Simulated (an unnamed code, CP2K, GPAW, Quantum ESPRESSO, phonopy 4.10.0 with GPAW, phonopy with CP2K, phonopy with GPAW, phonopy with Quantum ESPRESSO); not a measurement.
# TlBr (Fm-3m): frozen phonons in the unit cell, part 2 of 3

Aim: the zone-centre modes of TlBr (Fm-3m) from the forces on displaced atoms, in more than one program.

unnamed code; DFT LDA, scalar-relativistic, plane waves, PAW (first level; the others are named where they enter).

So far. Step 4 (Relaxing the cell and atoms): Little changed from the start: no atom moved by 0.005 Å and no cell edge by 0.1 %. Step 5 (Tight relaxation): The pressure is down to 0.009 GPa, small enough for phonons.

**6. Linear response in the unnamed code**

Linear response needs no supercell and no finite shift, so it serves as the reference. The response to a field is asked too, for the Born charges and infrared strengths.

The input, input.yaml:

```yaml
crystal:
  lattice:
    - [-3.211106263, 0.0, 3.211106263]
    - [0.0, 3.211106263, 3.211106263]
    - [-3.211106263, 3.211106263, 0.0]
  atoms:
    - { symbol: Tl, position: [0.0, 0.0, 0.0] }
    - { symbol: Br, position: [0.5, 0.5, 0.5] }
kpoints:
  mp_grid: { grid: [6, 6, 6] }
hamiltonian:
  xc: lda
scf:
  occupations: { method: fixed }
output:
  eigenvalues: true
phonons:
  method: dfpt
  dielectric: true
  rigid_motions: translations
```

Run with:

```
> dft run input.yaml --threads 2 --pin off --max-ram 5120MiB --backend cpu --events-out ev --progress --plain --runs-dir out
```

Numbers of over 12 decimals in the logs are rounded to 6 here.

The program printed:

```text
[...]
Crystal: 2 atoms, lattice volume = 66.221 Å³
Basis set: ecut = 420 eV, 1291 PW (Γ), exchange–correlation on 64×64×64 points (8 copies of the dense FFT grid, shifted against one another)
Bands: 14, of which v1, the nominal top of the filled ones, is band 10 counted from 1 (9 counted from 0)
Symmetry: 48 space group operations
k-points: 30 of 216 (irreducible under 8 space group operations, time reversal used)
[...]
SCF iter   1: F=—  HF=-13841.895810 eV  |F-HF|=—  |Δ(HF+E_count)|=         —  Δρ=4.40e-3  dr2=1.36e-2  ethr=1.77e-3  ⟨swp⟩=5.1  Hψ=1985  notcnv=0  defer=42
[...]
SCF iter   7: F=-13841.888861 eV  HF=-13841.888861 eV  |F-HF|=1.46e-11  |Δ(HF+E_count)|=  3.26e-10  Δρ=3.07e-7  dr2=2.89e-11  ethr=1.00e-12  ⟨swp⟩=9.1  Hψ=2867  notcnv=0
SCF 1 converged in 7 iterations: F = -13841.888861 eV  dr2 = 2.89e-11
[...]
NSCF: frozen V_eff on 3 k-points
DFPT response loops at Γ: preconditioner auto → none (the input reference at scf.mixing.eps_inf says where Resta's filter doesn't serve); β = 0.50; Broyden in place of MSR1
── the response to a field inside a basis, on 8×8×8 k-points: an SCF that follows is theirs, and a resumed run solves both again ──
Bands: 11, of which v1, the nominal top of the filled ones, is band 10 counted from 1 (9 counted from 0)
k-points: 60 of 512 (irreducible under 12 space group operations)
[...]
Eigensolver: Dense (60 Hₖ)
SCF iter   1: F=—  HF=-13841.888025 eV  |F-HF|=—  |Δ(HF+E_count)|=         —  Δρ=4.40e-5  dr2=4.58e-7  ethr=1.00e-1
[...]
SCF iter   2: F=-13841.888026 eV  HF=-13841.888026 eV  |F-HF|=1.64e-7  |Δ(HF+E_count)|=   3.50e-7  Δρ=2.19e-5  dr2=8.35e-8  ethr=2.29e-9
SCF 1 converged in 2 iterations: F = -13841.888026 eV  dr2 = 8.35e-8
[...]
WARN: field response: ε∞ stands inside a basis, on 8×8×8 points; the force constants stand on the 6×6×6 k-mesh, whose period is 12.62 times the interband length at k = (0.0000, 0.0000, -0.5000), direct gap 1.491 eV, under 14: take them and everything formed from them as unconverged, and compare with a denser kpoints.mp_grid
SCF converged after 7 iterations
Free energy (F): -13841.888861 eV
[...]
Internal energy: -13841.888861 eV  (E = F + TS)
E sigma→0 (E₀):  -13841.888861 eV
Fermi energy:    4.892543 eV
[...]
--- Band table (eV; the first three rows and the last of 30) ---
  k-point 0: bands = [... 6 lower, 0.2668, 2.6870, 2.6870, 2.6870, 11.0782, 11.0782, 11.0782, 12.6015]
  k-point 1: bands = [... 6 lower, -0.1911, 2.7417, 2.7417, 3.2577, 9.2776, 10.1586, 10.1586, 12.3676]
  k-point 2: bands = [... 6 lower, -0.8369, 2.8621, 2.8621, 4.2464, 7.3401, 9.0316, 9.0316, 12.7285]
  k-point 29: bands = [... 6 lower, 0.5638, 0.9797, 2.0190, 2.0190, 10.0654, 10.0665, 10.8650, 10.8650]
--- Phonons (Γ-DFPT): 2 representative perturbations + reference, on 30 of 216 k-points (Σ response iterations 6) ---
  k mesh reduced under 8 symmetry operations, with k and −k counted as one. Each operation leaves every solved perturbation unchanged. A smaller set is not considered because the run solves the response to a homogeneous field
  ASR residual: 2.707e-4 → 0.000e0 eV/Å²; symmetrization residual: 3.236e-6 eV/Å²
  ASR residual per site (eV/Å²): 2.71e-4 1.78e-5
  Γ frequencies (cm⁻¹): 0.00 0.00 0.00 67.16 67.16 67.16
  ε∞ (high-frequency dielectric tensor):
        6.009833     0.000000     0.000000
        0.000000     6.009833     0.000000
        0.000000     0.000000     6.009833
  ε⁰ (static dielectric tensor: ions relaxed, cell fixed):
       17.380511     0.000000    -0.000000
        0.000000    17.380511    -0.000000
       -0.000000    -0.000000    17.380511
  ε⁰ − ε∞ (ionic part):
       11.370678     0.000000    -0.000000
        0.000000    11.370678    -0.000000
       -0.000000    -0.000000    11.370678
  softest optical mode at Γ: 67.16 cm⁻¹; the repairs (sum rule, projections) moved no ω² at Γ by more than (0.65 cm⁻¹)²
  Born effective charges Z* (e; rows j = field, columns β = displacement):
    site 0:
         1.99110   -0.00000   -0.00000
         0.00000    1.99110    0.00000
        -0.00000   -0.00000    1.99110
    site 1:
        -1.99110    0.00000    0.00000
        -0.00000   -1.99110   -0.00000
         0.00000    0.00000   -1.99110
  Z* charge neutrality: 2.217e-3 e pre-enforcement
  solved inside a basis spanned on kpoints, on 8×8×8 k-points, its susceptibility summed on 10×10×10: ε∞ is read to err by 2.2e-2, Z* by 1.5e-2 e (field_mesh: kpoints solves on kpoints); Z* is corrected for what the basis lacks
  optical modes at Γ without the LO–TO term, one row a degenerate level:
      ω (cm⁻¹)  modes    IR ((D/Å)²/amu)
         67.16      3             4.7766
  optical modes at Γ + LO–TO along q̂ = [1.0000, 0.0000, 0.0000]:
      ω (cm⁻¹)  modes    IR ((D/Å)²/amu)
         67.16      2             3.1844
        114.21      1             1.5922
  optical modes at Γ + LO–TO along q̂ = [0.0000, 1.0000, 0.0000]:
      ω (cm⁻¹)  modes    IR ((D/Å)²/amu)
         67.16      2             3.1844
        114.21      1             1.5922
  optical modes at Γ + LO–TO along q̂ = [0.0000, 0.0000, 1.0000]:
      ω (cm⁻¹)  modes    IR ((D/Å)²/amu)
         67.16      2             3.1844
        114.21      1             1.5922
```

Elapsed: 14 s, on 2 threads of Arm Neoverse V2, shared host; peak memory 0.5 GiB.

Numbers from this step:

| Property | Result |
| --- | --- |
| sum-rule residual before enforcement | 2.71e-4 eV/Å² |
| miss of the charge sum rule | 0.002217 e |
| estimated error of the dielectric tensor | 0.02207 |
| estimated error of the Born charges | 0.01519 e |
| highest optical zone-centre mode (no LO-TO term) | 67.16 cm⁻¹ |
| lowest optical zone-centre mode | 67.16 cm⁻¹ |
| mean high-frequency dielectric constant | 6.010 |
| largest Born charge in size (third of the trace) | 1.991 e |
| mean static dielectric constant | 17.38 |
| highest mode moved by the LO-TO term | 114.2 cm⁻¹ |

No LO-TO term; unit eigenvectors of the mass-weighted matrix. The modes at Γ (shares of kinetic energy by element, %):

| mode | frequency (cm⁻¹) | symmetry | Tl % | Br % |
| --- | --- | --- | --- | --- |
| 1 | 0.0 | T1u | 72 | 28 |
| 2 | 0.0 | T1u | 72 | 28 |
| 3 | 0.0 | T1u | 72 | 28 |
| 4 | 67.2 | T1u | 28 | 72 |
| 5 | 67.2 | T1u | 28 | 72 |
| 6 | 67.2 | T1u | 28 | 72 |

Displacements in mode 4 (67.2 cm⁻¹), the largest set to 1:
```
Tl1  0.00 -0.05 -0.39
Br2  0.00  0.13  1.00
```

Transverse modes. Infrared lines, with heights relative to the strongest:

| position (cm⁻¹) | label | IR intensity ((D/Å)²/amu), degenerate modes summed, relative |
| --- | --- | --- |
| 67 | T1u | 100 |

The lowest optical mode at Γ lies at 67 cm⁻¹.

**7. Forces on displaced atoms, GPAW LDA**

At the zone centre all cells move alike, so single atoms of the unit cell are moved, by 0.03 Å along the few directions that symmetry leaves unlike. Plane waves don't move with the atoms and converge with the cutoff; the PAW setups add fixed atomic parts.

This step: DFT LDA, scalar-relativistic, plane waves, GPAW PAW setups (GPAW 26.7.0).

The input, forces.py:

```python
import os
import numpy as np
from ase.io import read, write
from gpaw import GPAW, PW, FermiDirac
from glob import glob
from ase.parallel import parprint, world

def calculator(label):
    return GPAW(mode=PW(600), xc='LDA', kpts={'size': (6, 6, 6), 'gamma': True}, occupations=FermiDirac(0.01),
                convergence={'forces': 1e-4, 'density': 1e-7}, maxiter=200, txt=label + '.txt')

forces = []
for name in sorted(glob('POSCAR-*')):
    atoms = read(name, format='vasp')
    atoms.calc = calculator(name.replace('POSCAR', 'disp'))
    forces.append(atoms.get_forces())
    parprint(name, 'energy', round(atoms.get_potential_energy(), 6), 'eV  largest force', round(float(abs(forces[-1]).max()), 5), 'eV/A', flush=True)
if world.rank == 0:
    np.save('forces.npy', np.array(forces))
```

The input, POSCAR:

```
Tl Br
 1.0000000000000000
    -3.2111062630046341    0.0000000000000000    3.2111062630046341
    -0.0000000000000000    3.2111062630046341    3.2111062630046341
    -3.2111062630046341    3.2111062630046341   -0.0000000000000000
 Tl  Br 
   1   1
Direct
 -0.0000000000000000  0.0000000000000000 -0.0000000000000000
  0.4999999999999999  0.4999999999999999  0.4999999999999998
```

The input, displace.py:

```python
import phonopy
from phonopy.interface.calculator import read_crystal_structure, write_supercells_with_displacements

cell, info = read_crystal_structure('POSCAR', interface_mode='vasp')
ph = phonopy.Phonopy(cell, supercell_matrix=[1, 1, 1], primitive_matrix='P')
ph.generate_displacements(distance=0.03)
write_supercells_with_displacements('vasp', ph.supercell, ph.supercells_with_displacements)
ph.save('phonopy_disp.yaml')
print(len(ph.supercells_with_displacements), 'displaced supercells of', len(ph.supercell), 'atoms')
```

Run with:

```
> python displace.py
> mpirun -n 2 gpaw python forces.py
```

The program printed:

```text
POSCAR-001 energy -6.791312 eV  largest force 0.0195 eV/A
POSCAR-002 energy -6.791312 eV  largest force 0.0195 eV/A
```

The largest force component is 0.019 eV/Å.

**8. From forces to phonons, GPAW LDA**

Forces over shifts give the constants, symmetry fills in the rest, and the drift of the forces is removed so that the acoustic modes vanish at Γ.

The input, phonons.py:

```python
import numpy as np
import phonopy

ph = phonopy.load('phonopy_disp.yaml', produce_fc=False, is_nac=False)
f = np.load('forces.npy')
ph.forces = f - f.mean(axis=1, keepdims=True)
ph.produce_force_constants()
ph.symmetrize_force_constants()
ph.run_qpoints([[0, 0, 0]])
print('THz', np.round(ph.qpoints.frequencies[0], 3))
ph.set_irreps([0, 0, 0], degeneracy_tolerance=0.05)
ph.show_irreps()
```

Run with:

```
> python phonons.py
```

The program printed:

```text
THz [-0.     0.     0.     1.978  1.978  1.978]

-------------------------------
  Irreducible representations
-------------------------------
q-point: [0. 0. 0.]
Point group: m-3m
Point group at q-point: m-3m

Original rotation matrices:

     1         2         3         4         5         6
 --------  --------  --------  --------  --------  --------
  1  0  0  -1  0  0   1  1  1  -1 -1 -1   0  1  0   0 -1  0
  0  1  0   0 -1  0   0  0 -1   0  0  1   1  0  0  -1  0  0
  0  0  1   0  0 -1  -1  0  0   1  0  0  -1 -1 -1   1  1  1

     7         8         9        10        11        12
 --------  --------  --------  --------  --------  --------
  0  0 -1   0  0  1   0  0  1   0  0 -1  -1  0  0   1  0  0
  1  1  1  -1 -1 -1  -1 -1 -1   1  1  1   0 -1  0   0  1  0
  0 -1  0   0  1  0   1  0  0  -1  0  0   1  1  1  -1 -1 -1

    13        14        15        16        17        18
 --------  --------  --------  --------  --------  --------
 -1 -1 -1   1  1  1   0 -1  0   0  1  0   0  0  1   0  0 -1
  0  0  1   0  0 -1  -1  0  0   1  0  0   0  1  0   0 -1  0
  0  1  0   0 -1  0   0  0 -1   0  0  1  -1 -1 -1   1  1  1

    19        20        21        22        23        24
 --------  --------  --------  --------  --------  --------
 -1  0  0   1  0  0  -1 -1 -1   1  1  1   0 -1  0   0  1  0
  0  0 -1   0  0  1   1  0  0  -1  0  0   1  1  1  -1 -1 -1
  0 -1  0   0  1  0   0  0  1   0  0 -1  -1  0  0   1  0  0

    25        26        27        28        29        30
 --------  --------  --------  --------  --------  --------
  1  0  0  -1  0  0   1  1  1  -1 -1 -1   0  1  0   0 -1  0
 -1 -1 -1   1  1  1   0 -1  0   0  1  0   0  0  1   0  0 -1
  0  1  0   0 -1  0   0  0 -1   0  0  1   1  0  0  -1  0  0

    31        32        33        34        35        36
 --------  --------  --------  --------  --------  --------
  0  0 -1   0  0  1  -1 -1 -1   1  1  1   0 -1  0   0  1  0
[...]
37        38        39        40        41        42
 --------  --------  --------  --------  --------  --------
[...]
43        44        45        46        47        48
 --------  --------  --------  --------  --------  --------
[...]
Transformation matrix:

-0.500  0.000 -0.500
 0.000  0.500  0.500
 0.500  0.500  0.000

Rotation matrices after transformation matrix:

     E         i        C4        S4       C4^2       sgh
 --------  --------  --------  --------  --------  --------
[...]
C4        S4       C4^2       sgh       C2        sgd
 --------  --------  --------  --------  --------  --------
[...]
C4^2       sgh       C2        sgd       C3        S6
 --------  --------  --------  --------  --------  --------
[...]
C2        sgd       C3        S6        C4        S4
 --------  --------  --------  --------  --------  --------
[...]
C3        S6        C2        sgd       C3        S6
 --------  --------  --------  --------  --------  --------
[...]
C4        S4        C3        S6        C4        S4
 --------  --------  --------  --------  --------  --------
[...]
0  1  0   0 -1  0   0  0  1   0  0 -1   0  0  1   0  0 -1
  1  0  0  -1  0  0   1  0  0  -1  0  0   0 -1  0   0  1  0

    C3        S6        C2        sgd       C3        S6
 --------  --------  --------  --------  --------  --------
  0 -1  0   0  1  0  -1  0  0   1  0  0   0 -1  0   0  1  0
  0  0  1   0  0 -1   0  0  1   0  0 -1   0  0 -1   0  0  1
 -1  0  0   1  0  0   0  1  0   0 -1  0   1  0  0  -1  0  0

    C2        sgd       C3        S6        C4        S4
 --------  --------  --------  --------  --------  --------
 -1  0  0   1  0  0   0  1  0   0 -1  0   1  0  0  -1  0  0
  0  0 -1   0  0  1   0  0 -1   0  0  1   0  0 -1   0  0  1
  0 -1  0   0  1  0  -1  0  0   1  0  0   0  1  0   0 -1  0

Character table:

  1 (  -0.000): T1u
    ( 3,   0.0) ( 3, 180.0) ( 1,   0.0) ( 1, 180.0) ( 1, 180.0) ( 1,   0.0)
    ( 1,   0.0) ( 1, 180.0) ( 1, 180.0) ( 1,   0.0) ( 1, 180.0) ( 1,   0.0)
    ( 1, 180.0) ( 1,   0.0) ( 1, 180.0) ( 1,   0.0) ( 0,   0.0) ( 0,   0.0)
    ( 1, 180.0) ( 1,   0.0) ( 0,   0.0) ( 0,   0.0) ( 1,   0.0) ( 1, 180.0)
    ( 0,   0.0) ( 0,   0.0) ( 1, 180.0) ( 1,   0.0) ( 0,   0.0) ( 0,   0.0)
    ( 1,   0.0) ( 1, 180.0) ( 0,   0.0) ( 0,   0.0) ( 1,   0.0) ( 1, 180.0)
    ( 0,   0.0) ( 0,   0.0) ( 1, 180.0) ( 1,   0.0) ( 0,   0.0) ( 0,   0.0)
    ( 1, 180.0) ( 1,   0.0) ( 0,   0.0) ( 0,   0.0) ( 1,   0.0) ( 1, 180.0)

  4 (   1.978): T1u
    ( 3,   0.0) ( 3, 180.0) ( 1,   0.0) ( 1, 180.0) ( 1, 180.0) ( 1,   0.0)
    ( 1,   0.0) ( 1, 180.0) ( 1, 180.0) ( 1,   0.0) ( 1, 180.0) ( 1,   0.0)
    ( 1, 180.0) ( 1,   0.0) ( 1, 180.0) ( 1,   0.0) ( 0,   0.0) ( 0,   0.0)
    ( 1, 180.0) ( 1,   0.0) ( 0,   0.0) ( 0,   0.0) ( 1,   0.0) ( 1, 180.0)
    ( 0,   0.0) ( 0,   0.0) ( 1, 180.0) ( 1,   0.0) ( 0,   0.0) ( 0,   0.0)
    ( 1,   0.0) ( 1, 180.0) ( 0,   0.0) ( 0,   0.0) ( 1,   0.0) ( 1, 180.0)
    ( 0,   0.0) ( 0,   0.0) ( 1, 180.0) ( 1,   0.0) ( 0,   0.0) ( 0,   0.0)
    ( 1, 180.0) ( 1,   0.0) ( 0,   0.0) ( 0,   0.0) ( 1,   0.0) ( 1, 180.0)
```

Numbers from this step:

```yaml
highest_optical_zone_centre_mode_no_lo_to_term: 65.97 cm⁻¹
lowest_optical_zone_centre_mode: 65.97 cm⁻¹
```

No LO-TO term; unit eigenvectors of the mass-weighted matrix. Modes at Γ, with each element's share of the kinetic energy:

| mode | frequency (cm⁻¹) | symmetry | Tl % | Br % |
| --- | --- | --- | --- | --- |
| 1 | 0.0 | T1u | 72 | 28 |
| 2 | 0.0 | T1u | 72 | 28 |
| 3 | 0.0 | T1u | 72 | 28 |
| 4 | 66.0 | T1u | 28 | 72 |
| 5 | 66.0 | T1u | 28 | 72 |
| 6 | 66.0 | T1u | 28 | 72 |

The highest optical mode goes from 67.2 cm⁻¹ in the first level to 66.0 cm⁻¹ in the same cell.

**9. Side by side: unnamed-code LDA and GPAW LDA 600**

Modes are matched by rank at each shared wavevector, so modes of unlike symmetry can be paired where their order differs.

Worked out from the results:

| Quantity | Value |
| --- | --- |
| root-mean-square difference | 1.19 cm⁻¹ |
| largest difference | 1.19 cm⁻¹ |

Mode numbers are those of the first run; the acoustic modes at Γ are left out. Frequencies side by side, by row:

| q (reciprocal lattice) | mode | unnamed-code LDA (cm⁻¹) | GPAW LDA 600 (cm⁻¹) |
| --- | --- | --- | --- |
| 0 0 0 | 4 | 67.16 | 65.97 |
| 0 0 0 | 5 | 67.16 | 65.97 |
| 0 0 0 | 6 | 67.16 | 65.97 |

The largest difference on the solved modes is 1.19 cm⁻¹, 1.8 % of the first level's highest frequency.

**10. The level's own cell, Quantum ESPRESSO LDA**

A level has its own equilibrium cell, which is sought here; levels that aren't relaxed below take the first one's cell. Plane waves with JTH PAW potentials: the basis doesn't move with the atoms and converges with the cutoff.

This step: DFT LDA, scalar-relativistic, plane waves, JTH PAW pseudopotentials (Quantum ESPRESSO 7.5).

The input, relax.py:

```python
import os
import numpy as np
from ase.io import read, write
from ase.calculators.espresso import Espresso, EspressoProfile
from ase.constraints import FixSymmetry
from ase.optimize import BFGS
from ase.filters import FrechetCellFilter

def calculator(label):
    return Espresso(profile=EspressoProfile(command='mpirun -n 2 pw.x -nk 2', pseudo_dir=os.path.abspath('pseudo')), directory=label,
                    pseudopotentials={'Tl': 'Tl.upf', 'Br': 'Br.upf'}, kpts=(6, 6, 6),
                    input_data=dict(ecutwfc=40.0, ecutrho=200.0, occupations='smearing', smearing='gaussian', degauss=0.002, conv_thr=1e-10,
                                    mixing_beta=0.7, electron_maxstep=200, tprnfor=True, tstress=True))

atoms = read('POSCAR')
atoms.set_constraint(FixSymmetry(atoms, symprec=1e-3))
atoms.calc = calculator('relax')
opt = BFGS(FrechetCellFilter(atoms), trajectory='relax.traj')
if not opt.run(fmax=0.002, steps=80):
    raise RuntimeError('relaxation not converged')
print('cell', atoms.cell.cellpar().round(4), 'volume per atom', round(atoms.get_volume() / len(atoms), 4))
```

POSCAR is that of step 7.

Run with:

```
> python relax.py
```

The program printed:

```text
[clock times left out]
Step          Energy          fmax
BFGS:    0   -13778.775229        0.051499
BFGS:    1   -13778.775277        0.047008
BFGS:    2   -13778.774597        0.017501
BFGS:    3   -13778.774906        0.000151
cell [ 4.5268  4.5268  4.5268 60.     60.     60.    ] volume per atom 32.7966
```

The steps of the relaxation:

| step | energy less that of the first step (eV) | volume (Å³) |
| --- | --- | --- |
| 1 | 0.0000 | 66.22 |
| 2 | 0.0000 | 66.15 |
| 3 | 0.0006 | 65.39 |
| 4 | 0.0003 | 65.59 |

| conventional cell, symmetrised | before | after | change |
| --- | --- | --- | --- |
| a (Å) | 6.422 | 6.402 | -0.3 % |
| b (Å) | 6.422 | 6.402 | -0.3 % |
| c (Å) | 6.422 | 6.402 | -0.3 % |
| volume (Å³/atom) | 33.11 | 32.80 | -0.9 % |

The relaxed structure:

```xyz
2
Lattice="-3.2009 0.0000 3.2009 0.0000 3.2009 3.2009 -3.2009 3.2009 0.0000" Properties=species:S:1:pos:R:3 pbc="T T T"
Tl    0.0000    0.0000    0.0000
Br   -3.2009    3.2009    3.2009
```

Numbers from this step:

* volume per atom: 32.80 Å³

Its volume is 0.9 % below that of the first level.

**11. Forces on displaced atoms, Quantum ESPRESSO LDA (own cell)**

The input, forces.py:

```python
import os
import numpy as np
from ase.io import read, write
from ase.calculators.espresso import Espresso, EspressoProfile
from glob import glob

def calculator(label):
    return Espresso(profile=EspressoProfile(command='mpirun -n 2 pw.x -nk 2', pseudo_dir=os.path.abspath('pseudo')), directory=label,
                    pseudopotentials={'Tl': 'Tl.upf', 'Br': 'Br.upf'}, kpts=(6, 6, 6),
                    input_data=dict(ecutwfc=40.0, ecutrho=200.0, occupations='smearing', smearing='gaussian', degauss=0.002, conv_thr=1e-10,
                                    mixing_beta=0.7, electron_maxstep=200, tprnfor=True, tstress=False))

forces = []
for name in sorted(glob('POSCAR-*')):
    atoms = read(name, format='vasp')
    atoms.calc = calculator(name.replace('POSCAR', 'disp'))
    forces.append(atoms.get_forces())
    print(name, 'energy', round(atoms.get_potential_energy(), 6), 'eV  largest force', round(float(abs(forces[-1]).max()), 5), 'eV/A', flush=True)
np.save('forces.npy', np.array(forces))
```

The input, POSCAR:

```
Tl Br
 1.0000000000000000
    -3.2009304000000012    0.0000000000000000    3.2009304000000012
     0.0000000000000000    3.2009304000000003    3.2009304000000007
    -3.2009304000000012    3.2009304000000007    0.0000000000000000
 Tl  Br 
   1   1
Direct
 -0.0000000000000000  0.0000000000000000  0.0000000000000000
  0.5000000000000000  0.4999999999999999  0.5000000000000000
```

displace.py is that of step 7.

Run with:

```
> python displace.py
> python forces.py
```

The program printed:

```text
POSCAR-001 energy -13778.774454 eV  largest force 0.02133 eV/A
POSCAR-002 energy -13778.774454 eV  largest force 0.02157 eV/A
```

The largest force component is 0.022 eV/Å.

(Continued in part 3 of 3.)

[Host names and launcher messages were left out of these logs when they were recorded.]

[Logs are printed without paths, hosts, clocks, repeated set-up lines and the standing remarks that a program may print on its own settings, such as how far it seeks lower states.]

[Hosts, paths, dates, database ids (printed as entryN), source tags and the programs' standing remarks are cut or masked in the printed files.]
